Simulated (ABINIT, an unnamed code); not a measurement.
Planning a run of ABINIT 10.8.3.22 (patched build) on NaF (Villiaumite). The input:

```
acell 3*1.0 Angstrom
rprim 
  -0.000000000000 2.320000000000 2.320000000000
  2.320000000000 -0.000000000000 2.320000000000
  2.320000000000 2.320000000000 -0.000000000000
ntypat 2
znucl 11 9
natom 2
typat 1 2
xred 
  0.000000000000 0.000000000000 0.000000000000
  0.500000000000 0.500000000000 0.500000000000
pp_dirpath "pseudos"
pseudos "Na.upf, F.upf"
ecut 38
ngkpt 6 6 6
nshiftk 1
shiftk 0.11 0.21 0.31
kptopt 3
chksymbreak 0
iscf -2
irdden 1
istwfk *1
nband 22
nbdbuf 4
tolwfr 1e-09
nstep 60
prtvol 0
indata_prefix "in"
outdata_prefix "out"
tmpdata_prefix "tmp"
```

```sh
abinit run.abi > log
```

How long will it take on 1 MPI rank of Arm Neoverse N1, shared host, and how much memory?

It took 2.7 min; on shared hardware allow 81 s to 5.4 min. Peak host memory was 0.19 GiB.

[Paths, hosts, dates, memory and timing lines, banners, echoed tables and standing remarks are left out of the program output.]

[Logs are printed without paths, hosts, clocks, repeated set-up lines and the standing remarks that a program may print on its own settings, such as how far it seeks lower states.]

[Runs of the session that timed out or met a known fault of the program may be left out.]

[Hosts, paths, dates, database ids (printed as entryN), source tags and the programs' standing remarks are cut or masked in the printed files.]

[G0W0 gaps are taken among the corrected bands and points alone; a level outside them can change the order at an edge.]

[Where the unnamed code stands beside ABINIT at settings called matched, ABINIT's density can come from a denser mesh and the files from another edition; pairs whose starting gaps differed by over 0.03 eV were left out, so agreement reads better than it is.]
